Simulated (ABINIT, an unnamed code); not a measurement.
# Converging GW for SrClF (P4/nmm) in ABINIT, part 2 of 2

What does each rung of G0W0 on SrClF (P4/nmm) buy?

ABINIT 10.8.3; LDA and many-body steps on it, plane waves. Known limits of the many-body steps: not at the basis limit; no spin-orbit coupling; coarse k mesh.

So far. Step 3 (Screening, 4×4×2 mesh, 57 bands, screening to 76.2 eV): Local fields lower ε∞ by 12 %. On a Γ-centred mesh this coarse the value itself is usually too large, while a short band sum pulls it down. Step 4 (57 bands, 76.2 eV): The gap on the mesh goes from 5.61 eV to 8.82 eV, a correction of +3.21 eV.

### Step 6. 133 bands, 141.5 eV

This step: G0W0 on LDA, plane waves, norm-conserving pseudopotentials.

Contents of run.abi:

```
acell 3*1.0 Angstrom
rprim 
  4.125900000000 0.000000000000 0.000000000000
  0.000000000000 4.125900000000 0.000000000000
  0.000000000000 0.000000000000 6.957900000000
ntypat 3
znucl 38 17 9
natom 6
typat 1 1 2 2 3 3
xred 
  0.500000000000 0.000000000000 0.201500000000
  0.000000000000 0.500000000000 0.798500000000
  0.500000000000 0.000000000000 0.642900000000
  0.000000000000 0.500000000000 0.357100000000
  0.000000000000 0.000000000000 0.000000000000
  0.500000000000 0.500000000000 0.000000000000
pp_dirpath "pseudos"
pseudos "Sr.upf, Cl.upf, F.upf"
ecut 36
ngkpt 4 4 2
nshiftk 1
shiftk 0 0 0
kptopt 1
chksymbreak 0
istwfk *1
occopt 1
irdwfk 1
optdriver 4
nband 133
gwcalctyp 0
ecutsigx 36
symsigma 1
nkptgw 1
kptgw 
  0.0000000000 0.0000000000 0.0000000000
bdgw 
  23 26
ecuteps 5.2
irdscr 1
ppmodel 1
indata_prefix "in"
outdata_prefix "out"
tmpdata_prefix "tmp"
```

Launch:

```console
> OMP_NUM_THREADS=1 mpirun -n 4 abinit run.abi > log
```

Numbers of over 12 decimals in the logs are rounded to 6 here.

Log:

```text
.Version 10.8.3 of ABINIT. v10.8.2 released Aug 2026.

 Symmetries : space group P4/n m m (#129); Bravais tP (primitive tetrag.)
[... echo of the input left out ...]
== DATASET  1 ==================================================================
-   mpi_nproc: 4, omp_nthreads: 1 (-1 if OMP is not activated)

--- !DatasetInfo
iteration_state: {dtset: 1, }
dimensions: {natom: 6, nkpt: 12, mband: 133, nsppol: 1, nspinor: 1, nspden: 1, mpw: 8295, }
cutoff_energies: {ecut:  36.0, pawecutdg:  -1.0, }
electrons: {nelect:   4.80000000E+01, charge:   0.00000000E+00, occopt:   1.00000000E+00, tsmear:   1.00000000E-02, }

 SIGMA: Calculation of the GW corrections

 Based on a program developped by R.W. Godby, V. Olevano, G. Onida, and L. Reining.
 Incorporated in ABINIT by V. Olevano, G.-M. Rignanese, and M. Torrent.
.Using double precision arithmetic ; gwpc =  8

[... cell and pseudopotentials left out ...]
--------------------------------------------------------------------------------

 ==== K-mesh for the wavefunctions ====
 Number of points in the irreducible wedge :    12
[... list of points left out ...]
 Together with 16 symmetry operations and time-reversal symmetry
 yields    32 points in the full Brillouin Zone.

 ==== Q-mesh for screening function ====
 Number of points in the irreducible wedge :    12
[... list of points left out ...]
 Together with 16 symmetry operations and time-reversal symmetry
 yields    32 points in the full Brillouin Zone.

 vcoul_init : cutoff-mode = AUXILIARY_FUNCTION
 q-points for optical limit:   1
     1)      0.000010    0.000020    0.000030
 setmesh: FFT mesh size selected  =    48x   48x   75
          total number of points  =       172800

 Number of electrons calculated from density =   48.0000; Expected =   48.0000
[...]
number of k-points in IBZ                          12
 number of q-points in IBZ                          12
 number of symmetry operations                      16
 number of k-points in BZ                           32
 number of q-points in BZ                           32
 number of frequencies for dSigma/dE                 9
 frequency step for dSigma/dE [eV]                0.25
 number of omega for Sigma on real axis              0
 max omega for Sigma on real axis  [eV]           0.00
 zcut for avoiding poles [eV]                     0.10

 EPSILON^-1 parameters (SCR file):
 dimension of the eps^-1 matrix on file            437
 dimension of the eps^-1 matrix used               437
 number of plane-waves for wavefunctions          8295
 number of bands                                   133
 number of q-points in IBZ                          12
 number of frequencies                               2
 number of real frequencies                          1
 number of imag frequencies                          1

 matrix elements of self-energy operator (all in [eV])

 Perturbative Calculation

--- !SelfEnergy_ee
iteration_state: {dtset: 1, }
kpoint     : [   0.000,    0.000,    0.000, ]
spin       : 1
KS_gap     :    5.614
QP_gap     :    8.786
Delta_QP_KS:    3.172
data: !SigmaeeData |
     Band     E0 <VxcDFT>   SigX SigC(E0)      Z dSigC/dE  Sig(E)    E-E0       E
       23   2.589 -14.696 -19.172   2.559   0.819  -0.221 -16.266  -1.570   1.019
       24   2.589 -14.696 -19.172   2.559   0.819  -0.221 -16.266  -1.570   1.019
       25   8.203  -9.633  -4.648  -3.135   0.866  -0.155  -8.032   1.602   9.804
       26   8.355 -10.055  -5.068  -3.342   0.861  -0.161  -8.638   1.417   9.772

== END DATASET(S) ==============================================================
================================================================================

 -outvars: echo values of variables after computation  --------
           etotal      0.0000000000E+00
            nband         133
             nkpt          12
          spgroup         129
 [... the other variables as echoed above ...]

 Calculation completed.
```

This step gave:

```
G0W0 gap on the points computed              : 8.753 eV
starting gap on the mesh                     : 5.614 eV
k of the valence top                         : 0, 0, 0
k of the conduction bottom                   : 0, 0, 0
Z at the valence top                         : 0.819
Z at the conduction bottom                   : 0.861
least direct G0W0 gap on the computed points : 8.753 eV
```

Against G0W0 in ABINIT (4×4×2 mesh, 57 bands, screening to 76.2 eV, Godby-Needs plasmon pole), the gap moves by −0.068 eV.

### Step 7. Screening, 4×4×2 mesh, 292 bands, screening to 217.7 eV

This step: RPA screening on LDA, plane waves, norm-conserving pseudopotentials.

run.abi: that of step 6 with these lines changed.

```diff
@@ -27,15 +27,8 @@
 irdwfk 1
-optdriver 4
-nband 133
-gwcalctyp 0
-ecutsigx 36
-symsigma 1
-nkptgw 1
-kptgw 
-  0.0000000000 0.0000000000 0.0000000000
-bdgw 
-  23 26
-ecuteps 5.2
-irdscr 1
-ppmodel 1
+optdriver 3
+nband 292
+ecuteps 8
+inclvkb 2
+awtr 1
+symchi 1
 indata_prefix "in"
```

Log:

```text
.Version 10.8.3 of ABINIT. v10.8.2 released Aug 2026.

 Symmetries : space group P4/n m m (#129); Bravais tP (primitive tetrag.)
[... echo of the input left out ...]
== DATASET  1 ==================================================================
-   mpi_nproc: 4, omp_nthreads: 1 (-1 if OMP is not activated)

--- !DatasetInfo
iteration_state: {dtset: 1, }
dimensions: {natom: 6, nkpt: 12, mband: 292, nsppol: 1, nspinor: 1, nspden: 1, mpw: 8295, }
cutoff_energies: {ecut:  36.0, pawecutdg:  -1.0, }
[...]
--------------------------------------------------------------------------------
[... chi0 elements left out ...]
 For q-point:  0.000010 0.000020 0.000030
  dielectric constant =   2.8532
  dielectric constant without local fields =   3.2698

  Average fulfillment of the sum rule on Im[epsilon] for q-point    1 :     77.75  [%]
[... wings left out ...]
  q-point number  2        q = ( 0.250000, 0.000000, 0.000000) [r.l.u.]
--------------------------------------------------------------------------------
[... chi0 elements left out ...]
  Average fulfillment of the sum rule on Im[epsilon] for q-point    2 :     82.10  [%]

 [... 10 further q-points ...]
```

This step gave:

- ε∞ with local fields, on this mesh, along the program's q direction: 2.853
- the same without local fields: 3.270
- plasma frequency: 23.64 eV
- plane waves in the screening matrix: 829

### Step 8. 292 bands, 217.7 eV

This step: G0W0 on LDA, plane waves, norm-conserving pseudopotentials.

run.abi: that of step 7 with these lines changed.

```diff
@@ -27,8 +27,15 @@
 irdwfk 1
-optdriver 3
+optdriver 4
 nband 292
+gwcalctyp 0
+ecutsigx 36
+symsigma 1
+nkptgw 1
+kptgw 
+  0.0000000000 0.0000000000 0.0000000000
+bdgw 
+  23 26
 ecuteps 8
-inclvkb 2
-awtr 1
-symchi 1
+irdscr 1
+ppmodel 1
 indata_prefix "in"
```

Log:

```text
.Version 10.8.3 of ABINIT. v10.8.2 released Aug 2026.

 Symmetries : space group P4/n m m (#129); Bravais tP (primitive tetrag.)
[... echo of the input left out ...]
== DATASET  1 ==================================================================
-   mpi_nproc: 4, omp_nthreads: 1 (-1 if OMP is not activated)

--- !DatasetInfo
iteration_state: {dtset: 1, }
dimensions: {natom: 6, nkpt: 12, mband: 292, nsppol: 1, nspinor: 1, nspden: 1, mpw: 8295, }
cutoff_energies: {ecut:  36.0, pawecutdg:  -1.0, }
[...]
24   2.589 -14.696 -19.172   2.158   0.815  -0.227 -16.586  -1.890   0.699
       25   8.203  -9.633  -4.648  -3.395   0.864  -0.158  -8.260   1.374   9.576
       26   8.355 -10.055  -5.068  -3.586   0.859  -0.164  -8.852   1.203   9.558

== END DATASET(S) ==============================================================
================================================================================

 -outvars: echo values of variables after computation  --------
           etotal      0.0000000000E+00
            nband         292
             nkpt          12
          spgroup         129
 [... the other variables as echoed above ...]

 Calculation completed.
```

Numbers from this step:

```yaml
g0w0_gap_on_the_points_computed: 8.859 eV
starting_gap_on_the_mesh: 5.614 eV
k_of_the_valence_top: 0, 0, 0
k_of_the_conduction_bottom: 0, 0, 0
least_direct_g0w0_gap_on_the_computed_points: 8.859 eV
```

Against G0W0 in ABINIT (4×4×2 mesh, 133 bands, screening to 141.5 eV, Godby-Needs plasmon pole), the gap moves by +0.106 eV.

### Step 9. The runs together

| run | mesh | bands | screening cutoff (eV) | DFT gap (eV) | gap on the mesh (eV) | direct (eV) | ε∞ used |
| --- | --- | --- | --- | --- | --- | --- | --- |
| 57 bands, 76.2 eV | 4×4×2 | 57 | 76.2 | 5.614 | 8.821 | 8.821 | 2.80 |
| 133 bands, 141.5 eV | 4×4×2 | 133 | 141.5 | 5.614 | 8.753 | 8.753 | 2.85 |
| 292 bands, 217.7 eV | 4×4×2 | 292 | 217.7 | 5.614 | 8.859 | 8.859 | 2.85 |

### Step 10. What came out

| Item | Value |
| --- | --- |
| 57 bands, 76.2 eV | 8.821 eV |
| 133 bands, 141.5 eV | 8.753 eV |
| 292 bands, 217.7 eV | 8.859 eV |
| known limits | not at the basis limit; no spin-orbit coupling; coarse k mesh |

**Reading.** From the first rung to the last the gap moves by +0.04 eV. The gap turns back along the series, so no limit is drawn from it. In the G0W0 runs levels were corrected at 1 k point alone, so a gap called «on the mesh» is the least over those, and an edge elsewhere would be missed. The 4×4×2 mesh is coarse for this cell, which bears on the long-range parts of exchange and screening. The many-body steps are scalar-relativistic: spin-orbit coupling is not in them.

[Paths, hosts, dates, memory and timing lines, banners, echoed tables and standing remarks are left out of the program output.]

[Logs are printed without paths, hosts, clocks, repeated set-up lines and the standing remarks that a program may print on its own settings, such as how far it seeks lower states.]

[Runs of the session that timed out or met a known fault of the program may be left out.]

[Hosts, paths, dates, database ids (printed as entryN), source tags and the programs' standing remarks are cut or masked in the printed files.]

[G0W0 gaps are taken among the corrected bands and points alone; a level outside them can change the order at an edge.]

[Where the unnamed code stands beside ABINIT at settings called matched, ABINIT's density can come from a denser mesh and the files from another edition; pairs whose starting gaps differed by over 0.03 eV were left out, so agreement reads better than it is.]
